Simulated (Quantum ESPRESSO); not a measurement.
# MgS (Niningerite): pressure against volume, fitted and tested on a withheld row

System: MgS (Niningerite), 1 Mg and 1 S in the cell, space group Fm-3m. From the study “MgS (Niningerite): from strain to phonon shift”.

Method: DFT LDA, scalar-relativistic, plane waves, JTH PAW pseudopotentials (Quantum ESPRESSO 7.5). Settings shared by all rows: cutoff 60 Ry, 8×8×8 k-mesh, fixed occupations, SCF threshold 1.00e-12 Ry. Runs of the series that gave no result are left out: uni0.01-ph (refused).

Each row is one run; the cell is scaled evenly and the fractional positions agree within 0.0002.

The table, with one value held back (times on 4 MPI ranks of Intel Xeon Platinum 8488C (Sapphire Rapids), shared host):

```csv
volume (Å³/atom),pressure (GPa),time
15.888,5.80,4.6 s
16.395,2.65,4.5 s
16.902,-0.05,4.7 s
17.409,?,4.2 s
17.916,-4.35,4.1 s
```

**Question.** Choose a law, fit it, and give the withheld pressure (volume = 17.409 Å³/atom).

**Law.** The bulk modulus is B = −dP/d ln V, and it changes with volume, so the pressure is fitted as a parabola in u = ln(V/16.902). In symbols, P = c0 + c1 u + c2 u², with pressure in GPa.

**Fit.** Least squares on 4 rows gives c0 = -0.056412, c1 = -83.8288 and c2 = 174.282.

```csv
volume (Å³/atom),u,computed,fit,computed − fit
15.888,-0.061868,5.80,5.797,0.003
16.395,-0.030456,2.65,2.658,-0.008
16.902,0,-0.05,-0.056,0.006
17.916,0.058262,-4.35,-4.349,-0.001
```

At V = 16.902, where u = 0, the slope gives B = −dP/d ln V = 83.8 GPa. The fit crosses zero pressure at u = -6.7e-4, V = 16.89 Å³/atom.

**Prediction.** At volume = 17.409 Å³/atom, u = 0.029555, so the law predicts -2.382 GPa. The computed value is -2.36 GPa, 0.022 above the prediction (0.9 % of it). The row lies between fitted rows, so this is an interpolation.

[Host names and launcher messages were left out of these logs when they were recorded.]

[Logs are printed without paths, hosts, clocks, repeated set-up lines and the standing remarks that a program may print on its own settings, such as how far it seeks lower states.]

[Hosts, paths, dates, database ids (printed as entryN), source tags and the programs' standing remarks are cut or masked in the printed files.]
